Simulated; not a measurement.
# GaN (P6_3mc): Cd_Ga, q = −1, part 2 of 2

How does the lattice of GaN (P6_3mc) respond to Cd_Ga at charge −1, and which states lie at the filling edge? The model is a cell of 72 host atoms with 1 Ga taken out and 1 Cd put in.

Plane-wave PAW DFT, r2SCAN; relaxation and single points of a defect supercell at fixed charge in a uniform background.

So far: Set-up; Relaxing the atoms, r2SCAN.

## (3) Levels and charges at this geometry

Level of this step: plane-wave PAW DFT, r2SCAN; single point of a charged defect supercell on the structure relaxed with r2SCAN; PAW set soft_1.

Defect states can disperse in a cell of this size, so the energy is taken again at a 2×2×2 shifted mesh, on the relaxed structure. This run also reports how far each state near the gap is spread.

The sampling is now a 2×2×2 shifted mesh.

qm1.point/input.yaml

```yaml
crystal:
  checkpoint: "../qm1.relax.run"
  host: checkpoint
total_charge: -1
basis:
  ecutwfc: 500
  xc_grid: 2
hamiltonian:
  xc: r2scan
  pseudopotentials: { kind: paw, paw: { folder: soft_1 } }
kpoints:
  mp_grid: { grid: [2, 2, 2], shift: [0.5, 0.5, 0.5] }
scf:
  occupations: { method: fermi_dirac, width: 0.01 }
  max_iter: 100
output:
  forces: true
  eigenvalues: true
  charged_corrections:
    epsilon: [5.83, 5.83, 6.02]
    static_epsilon: [10.1, 10.1, 11.19]
    defect_position: [0.444444, 0.555556, 0.499553]
  eigenstates: { localisation: true }
  populations: true
  band_densities: [{ bands: [v1, v1] }, { bands: [c1, c1] }]
  write_density: true
  write_potential: true
  volumetric_format: npy
  elf: true
checkpoint:
  read: "../qm1.relax.run"
  write: "../qm1.point.run"
  compress: false
  write_wavefunctions: false
  write_every: 100000
```

Started as:

```bash
$ dft run input.yaml --threads 4 --pin off --max-ram 15073MiB --backend cpu --events-out ev --progress --plain --runs-dir out
```

Numbers of over 12 decimals in the logs are rounded to 6 here.

The log of the run:

```text
[...]
crystal.checkpoint: the structure is that of <dir>, a `relax` run, at its step 5: its result, under r2scan at a charge of -1 e; 72 atoms read, 0 with a starting moment; crystal.structure_sha256 for this input is
[...]
Crystal: 72 atoms, lattice volume = 818.845 Å³
Basis set: ecut = 500 eV, 20899 PW (Γ), exchange–correlation on 144×144×160 points (8 copies of the dense FFT grid, shifted against one another)
Bands: 400, of which v1, the nominal top of the filled ones, is band 328 counted from 1 (327 counted from 0)
Symmetry: 1 space group operations
[...]
k-points: 4 of 8 (time reversal used)
[...]
Stability of the state it starts from, as read at its close in the unpolarized treatment: not read negative (Ritz values of 1 − χ₀K, real part plus size of imaginary part, from 1.1 to 1.4, by its mixing steps under no symmetry)
[...]
SCF iter   7: F=-154814.101321 eV  HF=-154814.101321 eV  |F-HF|=3.13e-8  |Δ(HF+E_count)|=   6.78e-8  Δρ=2.68e-6  dr2=5.30e-8  dr2_τ=7.46e-9  ethr=1.52e-11  ⟨swp⟩=8.0  Hψ=10365  notcnv=0
SCF 1 converged in 7 iterations: F = -154814.101321 eV  dr2 = 5.30e-8
[...]
SCF converged after 7 iterations
Free energy (F): -154814.101321 eV
[...]
Internal energy: -154814.101321 eV  (E = F + TS)
E sigma→0 (E₀):  -154814.101321 eV
Fermi energy:    11.391688 eV
[...]
--- Forces (eV/Å), atoms counted from 1 ---
  atom   1  Ga    -0.01364312     0.00073193    -0.00077094
  atom   2  Ga    -0.01012549    -0.02515883     0.00323218
  [... 7 atoms left out ...]
  atom  10  Ga     0.01068177    -0.00710737     0.00374235
  atom  11  N     -0.01452438     0.04459013    -0.04010060
  [... 14 atoms left out ...]
  atom  26  Ga     0.01518587     0.00986953     0.00281598
  [... 7 atoms left out ...]
  atom  34  Cd     0.02947272    -0.02587262     0.02186174
  atom  35  N      0.06567784    -0.03607651    -0.01408987
  [... 4 atoms left out ...]
  atom  40  N     -0.01842973     0.01504843     0.05955731
  [... 1 atom left out ...]
  atom  42  Ga     0.01394496    -0.00903006     0.00317208
  atom  43  N     -0.03788864     0.00042921    -0.03569490
  [... 14 atoms left out ...]
  atom  58  Ga    -0.00277849    -0.01662333    -0.00301920
  [... 14 atoms left out ...]
  max |Σ_I F_I| component: 5.57e-3 eV/Å
[...]
F Makov-Payne    = n/a  (the rows are of the electrons' constant alone; dft place-levels tells what screens the charge)
[...]
--- Band table (eV) ---
[...]
[... further k-points left out ...]
--- Löwdin populations: 72 sites ---
  site symbol       q [e]
     0     Ga     12.1595
     1     Ga     12.1852
  [... 7 atoms left out ...]
     9     Ga     12.1863
    10      N      5.9636
  [... 14 atoms left out ...]
    25     Ga     12.1851
  [... 7 atoms left out ...]
    33     Cd     18.4715
    34      N      5.9642
  [... 4 atoms left out ...]
    39      N      5.9584
  [... 1 atom left out ...]
    41     Ga     12.1864
    42      N      5.9637
  [... 14 atoms left out ...]
    57     Ga     12.1852
  [... 14 atoms left out ...]
  spilling = 0.001976 (of n_electrons = 656.000000)
--- Band densities, each state counted as filled ---
  window                                       electrons  max residual (eV)  cut levels
  bands: [v1, v1]                               2.000000             2.2e-9           0
  bands: [c1, c1]                               2.000000             1.4e-4           0
```

The job ended after 2.8 min (4 threads of Arm Neoverse V2, shared host; peak memory 7.2 GiB; 11 min of CPU time).

The column dr2 measures how far the density is from self-consistency, as an energy; F and HF (Harris–Foulkes) agree once it is small.

Under r2SCAN at a 2×2×2 shifted mesh the largest force component on this structure is 0.07 eV/Å.

States next to the filling edge at the first k-point, on the run's own zero (eigenstates.tsv). The participation number counts the atoms that a state is spread over, of 72; bands count from 0.

| spin | band | energy (eV) | occupation | participation | largest share on | share |
| --- | --- | --- | --- | --- | --- | --- |
| both | 322 | 9.022 | 2.00 | 42.8 | N19 | 0.04 |
| both | 323 | 9.139 | 2.00 | 44.8 | N43 | 0.04 |
| both | 324 | 9.207 | 2.00 | 44.1 | N11 | 0.04 |
| both | 325 | 9.385 | 2.00 | 14.6 | N11 | 0.19 |
| both | 326 | 9.612 | 2.00 | 10.6 | N40 | 0.26 |
| both | 327 | 9.783 | 2.00 | 9.1 | N35 | 0.26 |
| both | 328 | 13.483 | 0.00 | 68.9 | N24 | 0.02 |
| both | 329 | 14.261 | 0.00 | 60.4 | N64 | 0.03 |
| both | 330 | 14.295 | 0.00 | 60.1 | N55 | 0.03 |
| both | 331 | 14.577 | 0.00 | 67.7 | Ga53 | 0.02 |
| both | 332 | 14.599 | 0.00 | 65.7 | Ga6 | 0.03 |

Under r2SCAN at the first k-point of a 2×2×2 shifted mesh, the highest filled state is spread over 9 of 72 atoms, and the lowest empty one, 3.70 eV above it, is spread over 69 of 72 atoms.

Löwdin populations of the atoms near the centre, and their excess over far atoms of the same element, which can also hold differences between inequivalent host sites (the log counts sites from 0):

```csv
atom,distance from the centre (Å),electrons,excess
Cd34,0.02,18.471,-
N35,2.15,5.964,0.134
N11,2.15,5.964,0.134
N43,2.17,5.964,0.134
N40,2.19,5.958,0.129
Ga2,3.18,12.185,0.027
Ga26,3.19,12.185,0.027
Ga10,3.19,12.186,0.028
```

Smooth density of the highest filled band in the ac plane at fractional y = 0.556, through the centre, with atoms of Ga and N and Cd within 0.45 Å of it.

Values in units of 1e-2 Å⁻³, 13 rows by 16 columns, each cell a mean:
```
0.0 0.0 0.0 0.0 0.0 0.0 0.0 0.1 0.0 0.0 0.0 0.0 0.0 0.0 0.0 0.0
0.0 0.0 0.0 0.0 0.0 0.0 0.0 0.0 0.0 0.0 0.0 0.0 0.0 0.0 0.0 0.0
0.0 0.0 0.0 0.0 0.0 0.1 0.2 0.1 0.1 0.0 0.0 0.0 0.0 0.0 0.0 0.0
0.1 0.2 0.3 0.1 0.0 0.4 1.9 1.8 1.1 0.1 0.0 0.2 0.3 0.2 0.0 0.0
0.1 0.3 0.1 0.0 0.0 0.1 0.2 0.3 0.2 0.0 0.0 0.1 0.2 0.3 0.0 0.0
0.0 0.1 0.1 0.0 0.2 0.6 1.1 1.0 1.1 0.4 0.1 0.0 0.1 0.1 0.0 0.0
0.3 1.3 1.1 0.3 1.3 1.2 5.6 8.8 2.4 1.4 0.6 0.2 1.7 0.5 0.3 0.3
0.4 0.1 0.1 0.4 1.8 1.2 0.3 0.3 0.5 1.7 0.8 0.2 0.1 0.1 0.4 0.4
0.0 0.0 0.0 0.1 0.3 0.3 0.0 0.0 0.1 0.2 0.1 0.1 0.0 0.0 0.0 0.1
0.0 0.1 0.2 0.1 0.0 0.1 0.3 0.2 0.2 0.0 0.0 0.2 0.2 0.1 0.0 0.0
0.3 0.8 1.2 0.3 0.0 0.4 2.3 2.4 1.3 0.1 0.1 0.7 1.0 1.0 0.1 0.0
0.1 0.1 0.1 0.0 0.0 0.1 0.2 0.1 0.2 0.0 0.0 0.1 0.1 0.2 0.1 0.0
0.0 0.0 0.0 0.0 0.0 0.0 0.0 0.1 0.0 0.0 0.0 0.0 0.1 0.0 0.0 0.0
```
Columns run along a (9.5 Å), rows up along c (10.4 Å). Atoms in or near the plane, at fractional coordinates: Ga at (0.11, 0.50), N at (0.11, 0.19), Ga at (0.11, 0.00), N at (0.11, 0.69), Cd at (0.44, 0.50), N at (0.45, 0.19), Ga at (0.45, 0.00), N at (0.45, 0.71), Ga at (0.78, 0.50), N at (0.78, 0.19), Ga at (0.78, 0.00), N at (0.78, 0.69).

Smooth density of the lowest empty band in the ac plane at fractional y = 0.556, through the centre, with atoms of Ga and N and Cd within 0.45 Å of it.

Ten even steps from '_' (-0.88 × 1e-2 Å⁻³) to '@' (3.12 × 1e-2 Å⁻³), each cell a mean:
```
::::::..::::::::::::::::..::::::::::::::::..::::::::::
::::::--::::::::::::::::--::::::::::::::::--::::::::::
::::::::::::::::::::::::::::::::::::::::::::::::::::::
::::::::::::::::::::::::::::::::::::::::::::::::::::::
::::::::::::::::::::::::::::::::::::::::::::::::::----
::::::--::::::--::::::--==--::::::::::::::--::::::----
::--##%%++::::::::::==##%%**::::::::::--**%%++::::::::
::==%%@@**--::::::::--##%%++::::::::::==##@@##--::::::
::::==++--::::::::::::----::::::::::::::==++--::::::::
::::::::::::::::::::::::::::::::::::::::::::::::::::::
::::::::::--::::::::::::::::::::::::::::::::::::::::::
::::..__::::::::::::::::--::::::::::::::..__::::::::::
::::::..::::::::::::::::::::::::::::::::::..::::::::::
::::::::::::::::::::::::::::::::::::::::::::::::::::::
::::::::::::::::::::::::::::::::::::::::::::::::::::::
::::::::::::::::::::::::::::::::::::::::::::::::::::::
::::::::::::::::::::::::::::::::::::::::::::::::::----
::::::::::::::----::::::::::::::----::::::::::::::----
::--**##==::::::::::--**##++::::::::::--++##++::::::::
::==%%@@**::::::::::==%%@@**::::::::::--##@@**--::::::
::::==++--::::::::::::==++--::::::::::::==++--::::::::
::::::::::::::::::::::::::::::::::::::::::::::::::::::
::::::::::::::::::::::::::::::::::::::::::::::::::::::
::::..__::::::::::::::..__::::::::::::::..__::::::::::
```
Columns run along a (9.5 Å), rows up along c (10.4 Å). Atoms in or near the plane, at fractional coordinates: Ga at (0.11, 0.50), N at (0.11, 0.19), Ga at (0.11, 0.00), N at (0.11, 0.69), Cd at (0.44, 0.50), N at (0.45, 0.19), Ga at (0.45, 0.00), N at (0.45, 0.71), Ga at (0.78, 0.50), N at (0.78, 0.19), Ga at (0.78, 0.00), N at (0.78, 0.69).

Valence density in the ac plane at fractional y = 0.556, through the centre, with atoms of Ga and N and Cd within 0.45 Å of it. It is the smooth field of the valence electrons, not physical close to the nuclei.

Ten steps, logarithmic in the rise over the least value, from '_' (0 e/Å³) to '@' (31 e/Å³), each cell a mean:
```
..--##%%++::........--##%%++::........--##%%**::......
....::::::............::--::............::--::........
______________..________________....______________....
______________________________________________________
____________________........__________________________
....::::::..........::--==--::..........::::::........
..--==++==::......::--++++==::........--==++==::......
..--++++==::..____..--==++==::..____..--++++==::..____
..::--==--..________..::--::..______..::--==--..______
__..::::::..________..::::::..________..::::::..______
__::==++--..______..==**##++::________::==++--..______
..==%%@@**::..____::**%%@@##==..____..==%%@@##::..____
..--##%%++::......::++##%%**--........--##%%**::......
....::--::..........::====--............::--::........
________________________..________________________....
______________________________________________________
______________________________________________________
....::::::............::::::............::::::........
..--======::........--==++==::........--======::......
..--++++==::..____..--++++==::..____..--++++==::..____
..::====--..______..::--==--..______..::--==--..______
__..::::::..________..::::::..________..::::::..______
__::==++--..________::==++--..________::==++--..______
..==%%@@**::..__....==%%@@##::..__....==%%@@##::..____
```
Columns run along a (9.5 Å), rows up along c (10.4 Å). Atoms in or near the plane, at fractional coordinates: Ga at (0.11, 0.50), N at (0.11, 0.19), Ga at (0.11, 0.00), N at (0.11, 0.69), Cd at (0.44, 0.50), N at (0.45, 0.19), Ga at (0.45, 0.00), N at (0.45, 0.71), Ga at (0.78, 0.50), N at (0.78, 0.19), Ga at (0.78, 0.00), N at (0.78, 0.69).

From the caveats of place-levels on the r2SCAN run of this state at a 2×2×2 shifted mesh, each cut to its opening words:

- charge −1: it parts from the run at its places by a charge that spreads by about 2 Å along one vector (1.4 Å or more is wide), by its potential at epsilon [5.83, 5.83, [...]
- charge −1: its alignment with the host at atomic sites is doubtful: the mean over the far sites moves by +0.0589 eV from their farther parts to their nearer, more than [...]

## (4) Summary of results

```yaml
charge: −1
total_moment: none, the run has no spin polarisation
energy_gained_in_the_first_finished_relaxation_of_this_state_as_set_up: 3.75 eV, from the randomly displaced start
largest_displacement_from_the_ideal_sites: 0.24 Å
neighbours_of_cd34: N 2.16, N 2.16, N 2.16, N 2.17, Ga 3.18, Ga 3.18, Ga 3.19, Ga 3.19, Ga 3.19, Ga 3.19, Ga 3.20, Ga 3.20, Ga 3.20, Ga 3.21 Å
move_of_cd34_off_its_site: 0.02 Å
highest_filled_state_at_the_first_k_point: spread over 9 of 72 atoms
lowest_empty_state_at_the_first_k_point: 3.70 eV above it, spread over 69 of 72 atoms
```

At charge −1 the cell relaxes by 3.75 eV from its start (a figure that depends in part on that start) in its first finished relaxation; after the last one (r2SCAN) atoms stand up to 0.24 Å from the ideal sites; at the first k-point the highest filled state is spread over 9 of 72 atoms and the lowest empty one lies 3.70 eV above it. place-levels (r2SCAN) holds charge −1 at 0 μB, and puts (0/−1) at 0.35 eV above the valence top, with a gap of 2.35 eV. The energy fell by 3.754 eV from the randomly displaced start; against the sites as typed, N40 ends farthest off, by 0.24 Å, once the mean shift is taken out. Against a neutral run at the same places, place-levels reads the difference in charge as wide (1.99 Å where it is widest against the cell, wide from 1.43 Å); the carrier so read can be that of either run. Limits: r2SCAN makes the gap too small and tends to spread out bound carriers; spin–orbit coupling, which can matter with heavy atoms, is left out.

[Logs are printed without paths, hosts, clocks, repeated set-up lines and the standing remarks that a program may print on its own settings, such as how far it seeks lower states.]

[Hosts, paths, dates, database ids (printed as entryN), source tags and the programs' standing remarks are cut or masked in the printed files.]

[A defect's name tells the site on which it was built; relaxed atoms can leave that site.]

[For some hosts the program warned that the k-mesh of the response run may be too coarse for force constants and the static dielectric constant; such warnings are not shown here.]
